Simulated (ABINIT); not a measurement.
# A GW run on MgSe (F-43m) in ABINIT, with inputs changed

A base run on MgSe (F-43m), then changed inputs.

Program: ABINIT 10.8.3. Level of theory: LDA and many-body steps on it, plane waves. Results are calculated unless marked as measured.

## Step 1: The structure

Symmetry: F-43m, No. 216, cubic system. Conventional cell: a = 5.938 Å, b = 5.938 Å, c = 5.938 Å, α = 90.00°, β = 90.00°, γ = 90.00°. Nearest to Mg lie 4 Se at 2.57 Å. Nearest to Se lie 4 Mg at 2.57 Å. Farther neighbours and most contacts between anions are not listed.

The cell and positions are those that the Materials Project relaxed with its own functionals (PBE, PBE+U or r2SCAN), kept fixed. This is not the form that MgSe usually takes at ambient conditions.

## Step 2: Screening, 4×4×4 mesh, 45 bands, screening to 108.8 eV

This step: ABINIT 10.8.3; RPA screening on LDA, plane waves, norm-conserving pseudopotentials.

The RPA dielectric matrix is built and inverted for each q.

run.abi reads:

```
acell 3*1.0 Angstrom
rprim 
  -0.000000000000 2.968927694200 2.968927694200
  2.968927694200 -0.000000000000 2.968927694200
  2.968927694200 2.968927694200 -0.000000000000
ntypat 2
znucl 12 34
natom 2
typat 1 2
xred 
  0.000000000000 0.000000000000 0.000000000000
  0.250000000000 0.250000000000 0.250000000000
pp_dirpath "pseudos"
pseudos "Mg.upf, Se.upf"
ecut 39
ngkpt 4 4 4
nshiftk 1
shiftk 0 0 0
kptopt 1
chksymbreak 0
istwfk *1
occopt 1
irdwfk 1
optdriver 3
nband 45
ecuteps 4
inclvkb 2
awtr 1
symchi 1
indata_prefix "in"
outdata_prefix "out"
tmpdata_prefix "tmp"
```

Launch:

```bash
$ OMP_NUM_THREADS=1 mpirun -n 4 abinit run.abi > log
```

Log:

```text
.Version 10.8.3 of ABINIT. v10.8.2 released Aug 2026.

 Symmetries : space group F-4 3 m (#216); Bravais cF (face-center cubic)
[... echo of the input left out ...]
== DATASET  1 ==================================================================
-   mpi_nproc: 4, omp_nthreads: 1 (-1 if OMP is not activated)

--- !DatasetInfo
iteration_state: {dtset: 1, }
dimensions: {natom: 2, nkpt: 8, mband: 45, nsppol: 1, nspinor: 1, nspden: 1, mpw: 4140, }
cutoff_energies: {ecut:  39.0, pawecutdg:  -1.0, }
electrons: {nelect:   2.60000000E+01, charge:   0.00000000E+00, occopt:   1.00000000E+00, tsmear:   1.00000000E-02, }

 SCREENING: Calculation of the susceptibility and dielectric matrices

 Based on a program developped by R.W. Godby, V. Olevano, G. Onida, and L. Reining.
 Incorporated in ABINIT by V. Olevano, G.-M. Rignanese, and M. Torrent.
.Using double precision arithmetic ; gwpc =  8

[... cell and pseudopotentials left out ...]
--------------------------------------------------------------------------------

 ==== K-mesh for the wavefunctions ====
 Number of points in the irreducible wedge :     8
[... list of points left out ...]
 Together with 24 symmetry operations and time-reversal symmetry
 yields    64 points in the full Brillouin Zone.

 ==== Q-mesh for the screening function ====
 Number of points in the irreducible wedge :     8
[... list of points left out ...]
 Together with 24 symmetry operations and time-reversal symmetry
 yields    64 points in the full Brillouin Zone.

 setmesh: FFT mesh size selected  =    30x   30x   30
          total number of points  =        27000

 vcoul_init : cutoff-mode = AUXILIARY_FUNCTION
 q-points for optical limit:   1
     1)      0.000010    0.000020    0.000030

- screening: taking advantage of time-reversal symmetry
- Maximum band index for partially occupied states nbvw = 13
- Remaining bands to be divided among processors   nbcw = 32
- Number of bands treated by each node ~8

 Number of electrons calculated from density =   26.0000; Expected =   26.0000
 average of density, n =  0.073612
 r_s =    1.4802
 omega_plasma =   26.1716 [eV]

 calculating chi0 at frequencies [eV] :
  1    0.000000E+00    0.000000E+00
  2    0.000000E+00    2.617156E+01

--------------------------------------------------------------------------------
  q-point number  1        q = ( 0.000000, 0.000000, 0.000000) [r.l.u.]
--------------------------------------------------------------------------------
[... chi0 elements left out ...]
 For q-point:  0.000010 0.000020 0.000030
  dielectric constant =   5.4684
  dielectric constant without local fields =   6.3731

  Average fulfillment of the sum rule on Im[epsilon] for q-point    1 :     30.49  [%]
[... wings left out ...]
  q-point number  2        q = ( 0.250000, 0.000000, 0.000000) [r.l.u.]
--------------------------------------------------------------------------------
[... chi0 elements left out ...]
  Average fulfillment of the sum rule on Im[epsilon] for q-point    2 :     39.46  [%]

 [... 6 further q-points ...]
```

The job ended after 12 s (4 MPI ranks of Intel Xeon Platinum 8375C at 2.90GHz (Ice Lake), shared host; peak memory 0.69 GiB).

Numbers from this step:

```yaml
eps_infinity_with_local_fields_on_this_mesh_along_the_program_s_q_direction: 5.468
the_same_without_local_fields: 6.373
plasma_frequency: 26.17 eV
plane_waves_in_the_screening_matrix: 137
```

Local fields lower ε∞ by 14 %. On a Γ-centred mesh this coarse the value itself is usually too large, while a short band sum pulls it down.

## Step 3: Base

The self-energy is evaluated for the states that the input lists, and the levels follow from it, in one-shot runs by the linearised quasiparticle equation.

This step: G0W0 on LDA, plane waves, norm-conserving pseudopotentials.

run.abi: that of step 2 with these lines changed.

```diff
@@ -23,8 +23,15 @@
 irdwfk 1
-optdriver 3
+optdriver 4
 nband 45
+gwcalctyp 0
+ecutsigx 39
+symsigma 1
+nkptgw 1
+kptgw 
+  0.0000000000 0.0000000000 0.0000000000
+bdgw 
+  11 17
 ecuteps 4
-inclvkb 2
-awtr 1
-symchi 1
+irdscr 1
+ppmodel 1
 indata_prefix "in"
```

Log:

```text
.Version 10.8.3 of ABINIT. v10.8.2 released Aug 2026.

 Symmetries : space group F-4 3 m (#216); Bravais cF (face-center cubic)
[... echo of the input left out ...]
== DATASET  1 ==================================================================
-   mpi_nproc: 4, omp_nthreads: 1 (-1 if OMP is not activated)

--- !DatasetInfo
iteration_state: {dtset: 1, }
dimensions: {natom: 2, nkpt: 8, mband: 45, nsppol: 1, nspinor: 1, nspden: 1, mpw: 4140, }
cutoff_energies: {ecut:  39.0, pawecutdg:  -1.0, }
electrons: {nelect:   2.60000000E+01, charge:   0.00000000E+00, occopt:   1.00000000E+00, tsmear:   1.00000000E-02, }

 SIGMA: Calculation of the GW corrections

 Based on a program developped by R.W. Godby, V. Olevano, G. Onida, and L. Reining.
 Incorporated in ABINIT by V. Olevano, G.-M. Rignanese, and M. Torrent.
.Using double precision arithmetic ; gwpc =  8

[... cell and pseudopotentials left out ...]
--------------------------------------------------------------------------------

 ==== K-mesh for the wavefunctions ====
 Number of points in the irreducible wedge :     8
[... list of points left out ...]
 Together with 24 symmetry operations and time-reversal symmetry
 yields    64 points in the full Brillouin Zone.

 ==== Q-mesh for screening function ====
 Number of points in the irreducible wedge :     8
[... list of points left out ...]
 Together with 24 symmetry operations and time-reversal symmetry
 yields    64 points in the full Brillouin Zone.

 vcoul_init : cutoff-mode = AUXILIARY_FUNCTION
 q-points for optical limit:   1
     1)      0.000010    0.000020    0.000030
 setmesh: FFT mesh size selected  =    45x   45x   45
          total number of points  =        91125

 Number of electrons calculated from density =   26.0000; Expected =   26.0000
 average of density, n =  0.073612
 r_s =    1.4802
 omega_plasma =   26.1716 [eV]

 === KS Band Gaps ===
  >>>> For spin  1
   Minimum direct gap =   2.3937 [eV], located at k-point      :   0.0000  0.0000  0.0000
   Fundamental gap    =   2.3937 [eV], Top of valence bands at :   0.0000  0.0000  0.0000
                                       Bottom of conduction at :   0.0000  0.0000  0.0000
 SIGMA fundamental parameters:
 PLASMON POLE MODEL  1
 number of plane-waves for SigmaX                 4111
 number of plane-waves for SigmaC and W            137
 number of plane-waves for wavefunctions          4111
 number of bands                                    45
 number of independent spin polarizations            1
 number of spinorial components                      1
 number of k-points in IBZ                           8
 number of q-points in IBZ                           8
 number of symmetry operations                      24
 number of k-points in BZ                           64
 number of q-points in BZ                           64
 number of frequencies for dSigma/dE                 9
 frequency step for dSigma/dE [eV]                0.25
 number of omega for Sigma on real axis              0
 max omega for Sigma on real axis  [eV]           0.00
 zcut for avoiding poles [eV]                     0.10

 EPSILON^-1 parameters (SCR file):
 dimension of the eps^-1 matrix on file            137
 dimension of the eps^-1 matrix used               137
 number of plane-waves for wavefunctions          4111
 number of bands                                    45
 number of q-points in IBZ                           8
 number of frequencies                               2
 number of real frequencies                          1
 number of imag frequencies                          1

 matrix elements of self-energy operator (all in [eV])

 Perturbative Calculation

--- !SelfEnergy_ee
iteration_state: {dtset: 1, }
kpoint     : [   0.000,    0.000,    0.000, ]
spin       : 1
KS_gap     :    2.394
QP_gap     :    4.209
Delta_QP_KS:    1.816
data: !SigmaeeData |
     Band     E0 <VxcDFT>   SigX SigC(E0)      Z dSigC/dE  Sig(E)    E-E0       E
       11   1.303 -13.683 -17.300   2.319   0.793  -0.261 -14.712  -1.029   0.274
       12   1.303 -13.683 -17.300   2.319   0.793  -0.261 -14.712  -1.029   0.274
       13   1.303 -13.683 -17.300   2.319   0.793  -0.261 -14.712  -1.029   0.274
       14   3.697 -10.301  -6.365  -2.976   0.820  -0.220  -9.515   0.786   4.483
       15   8.316  -9.791  -4.556  -3.644   0.807  -0.240  -8.507   1.284   9.599
       16   8.316  -9.791  -4.556  -3.644   0.807  -0.240  -8.507   1.284   9.599
       17   8.316  -9.791  -4.556  -3.644   0.807  -0.240  -8.507   1.284   9.599

== END DATASET(S) ==============================================================
================================================================================

 -outvars: echo values of variables after computation  --------
           etotal      0.0000000000E+00
            nband          45
             nkpt           8
          spgroup         216
 [... the other variables as echoed above ...]

 Calculation completed.
```

Wall time 3.9 s (4 MPI ranks); peak memory 0.56 GiB; 15 s of CPU time.

Numbers from this step:

| Property | Result |
| --- | --- |
| G0W0 gap on the points computed | 4.209 eV |
| starting gap on the mesh | 2.394 eV |
| k of the valence top | 0, 0, 0 |
| k of the conduction bottom | 0, 0, 0 |
| Z at the valence top | 0.793 |
| Z at the conduction bottom | 0.82 |
| least direct G0W0 gap on the computed points | 4.209 eV |

The gap on the mesh goes from 2.39 eV to 4.21 eV, a correction of +1.82 eV.

## Step 4: No symmetry in the self-energy

run.abi: that of step 3 with these lines changed.

```diff
@@ -27,3 +27,3 @@
 ecutsigx 39
-symsigma 1
+symsigma 0
 nkptgw 1
```

Log:

```text
.Version 10.8.3 of ABINIT. v10.8.2 released Aug 2026.

 Symmetries : space group F-4 3 m (#216); Bravais cF (face-center cubic)
[... echo of the input left out ...]
== DATASET  1 ==================================================================
-   mpi_nproc: 4, omp_nthreads: 1 (-1 if OMP is not activated)

--- !DatasetInfo
iteration_state: {dtset: 1, }
dimensions: {natom: 2, nkpt: 8, mband: 45, nsppol: 1, nspinor: 1, nspden: 1, mpw: 4140, }
cutoff_energies: {ecut:  39.0, pawecutdg:  -1.0, }
electrons: {nelect:   2.60000000E+01, charge:   0.00000000E+00, occopt:   1.00000000E+00, tsmear:   1.00000000E-02, }

 SIGMA: Calculation of the GW corrections

 Based on a program developped by R.W. Godby, V. Olevano, G. Onida, and L. Reining.
 Incorporated in ABINIT by V. Olevano, G.-M. Rignanese, and M. Torrent.
.Using double precision arithmetic ; gwpc =  8

[... cell and pseudopotentials left out ...]
--------------------------------------------------------------------------------

 ==== K-mesh for the wavefunctions ====
 Number of points in the irreducible wedge :     8
[... list of points left out ...]
 Together with 24 symmetry operations and time-reversal symmetry
 yields    64 points in the full Brillouin Zone.

 ==== Q-mesh for screening function ====
 Number of points in the irreducible wedge :     8
[... list of points left out ...]
 Together with 24 symmetry operations and time-reversal symmetry
 yields    64 points in the full Brillouin Zone.

 vcoul_init : cutoff-mode = AUXILIARY_FUNCTION
 q-points for optical limit:   1
     1)      0.000010    0.000020    0.000030
 setmesh: FFT mesh size selected  =    45x   45x   45
          total number of points  =        91125

 Number of electrons calculated from density =   26.0000; Expected =   26.0000
[...]
number of q-points in BZ                           64
 number of frequencies for dSigma/dE                 9
 frequency step for dSigma/dE [eV]                0.25
 number of omega for Sigma on real axis              0
 max omega for Sigma on real axis  [eV]           0.00
 zcut for avoiding poles [eV]                     0.10

 EPSILON^-1 parameters (SCR file):
 dimension of the eps^-1 matrix on file            137
 dimension of the eps^-1 matrix used               137
 number of plane-waves for wavefunctions          4111
 number of bands                                    45
 number of q-points in IBZ                           8
 number of frequencies                               2
 number of real frequencies                          1
 number of imag frequencies                          1

 matrix elements of self-energy operator (all in [eV])

 Perturbative Calculation

--- !SelfEnergy_ee
iteration_state: {dtset: 1, }
kpoint     : [   0.000,    0.000,    0.000, ]
spin       : 1
KS_gap     :    2.394
QP_gap     :    4.209
Delta_QP_KS:    1.816
data: !SigmaeeData |
     Band     E0 <VxcDFT>   SigX SigC(E0)      Z dSigC/dE  Sig(E)    E-E0       E
       11   1.303 -13.683 -17.300   2.319   0.793  -0.261 -14.712  -1.030   0.274
       12   1.303 -13.683 -17.300   2.319   0.793  -0.261 -14.712  -1.029   0.274
       13   1.303 -13.683 -17.300   2.319   0.793  -0.261 -14.712  -1.029   0.274
       14   3.697 -10.301  -6.365  -2.976   0.820  -0.220  -9.515   0.786   4.483
       15   8.316  -9.791  -4.556  -3.644   0.807  -0.240  -8.507   1.284   9.599
       16   8.316  -9.791  -4.556  -3.644   0.807  -0.240  -8.507   1.284   9.599
       17   8.316  -9.791  -4.556  -3.644   0.807  -0.240  -8.507   1.284   9.599

== END DATASET(S) ==============================================================
================================================================================

 -outvars: echo values of variables after computation  --------
           etotal      0.0000000000E+00
            nband          45
             nkpt           8
          spgroup         216
 [... the other variables as echoed above ...]

 Calculation completed.
```

Wall time 11 s (4 MPI ranks); peak memory 0.66 GiB; 44 s of CPU time.

This step gave:

| Property | Result |
| --- | --- |
| G0W0 gap on the points computed | 4.209 eV |
| starting gap on the mesh | 2.394 eV |
| k of the valence top | 0, 0, 0 |
| k of the conduction bottom | 0, 0, 0 |
| Z at the valence top | 0.793 |
| Z at the conduction bottom | 0.82 |
| least direct G0W0 gap on the computed points | 4.209 eV |

Against G0W0 in ABINIT (4×4×4 mesh, 45 bands, screening to 108.8 eV, Godby-Needs plasmon pole), the gap moves by +0.000 eV.

## Step 5: Broadening of the poles

run.abi: that of step 4 with these lines changed.

```diff
@@ -27,3 +27,3 @@
 ecutsigx 39
-symsigma 0
+symsigma 1
 nkptgw 1
@@ -36,2 +36,3 @@
 ppmodel 1
+zcut 0.5 eV
 indata_prefix "in"
```

Log:

```text
.Version 10.8.3 of ABINIT. v10.8.2 released Aug 2026.

 Symmetries : space group F-4 3 m (#216); Bravais cF (face-center cubic)
[... echo of the input left out ...]
== DATASET  1 ==================================================================
-   mpi_nproc: 4, omp_nthreads: 1 (-1 if OMP is not activated)

--- !DatasetInfo
iteration_state: {dtset: 1, }
dimensions: {natom: 2, nkpt: 8, mband: 45, nsppol: 1, nspinor: 1, nspden: 1, mpw: 4140, }
cutoff_energies: {ecut:  39.0, pawecutdg:  -1.0, }
[...]
15   8.316  -9.791  -4.556  -3.649   0.807  -0.239  -8.510   1.281   9.597
       16   8.316  -9.791  -4.556  -3.649   0.807  -0.239  -8.510   1.281   9.597
       17   8.316  -9.791  -4.556  -3.649   0.807  -0.239  -8.510   1.281   9.597

== END DATASET(S) ==============================================================
================================================================================

 -outvars: echo values of variables after computation  --------
           etotal      0.0000000000E+00
            nband          45
             nkpt           8
          spgroup         216
 [... the other variables as echoed above ...]

 Calculation completed.
```

The job ended after 3.7 s (4 MPI ranks; peak memory 0.56 GiB; 14 s of CPU time).

This step gave:

```yaml
g0w0_gap_on_the_points_computed: 4.209 eV
starting_gap_on_the_mesh: 2.394 eV
k_of_the_valence_top: 0, 0, 0
k_of_the_conduction_bottom: 0, 0, 0
least_direct_g0w0_gap_on_the_computed_points: 4.209 eV
```

Against G0W0 in ABINIT (4×4×4 mesh, 45 bands, screening to 108.8 eV, Godby-Needs plasmon pole), the gap moves by +0.000 eV.

[end of part 1 of 2]

[Paths, hosts, dates, memory and timing lines, banners, echoed tables and standing remarks are left out of the program output.]

[Logs are printed without paths, hosts, clocks, repeated set-up lines and the standing remarks that a program may print on its own settings, such as how far it seeks lower states.]

[Runs of the session that timed out or met a known fault of the program may be left out.]

[Hosts, paths, dates, database ids (printed as entryN), source tags and the programs' standing remarks are cut or masked in the printed files.]

[G0W0 gaps are taken among the corrected bands and points alone; a level outside them can change the order at an edge.]

[Where the unnamed code stands beside ABINIT at settings called matched, ABINIT's density can come from a denser mesh and the files from another edition; pairs whose starting gaps differed by over 0.03 eV were left out, so agreement reads better than it is.]
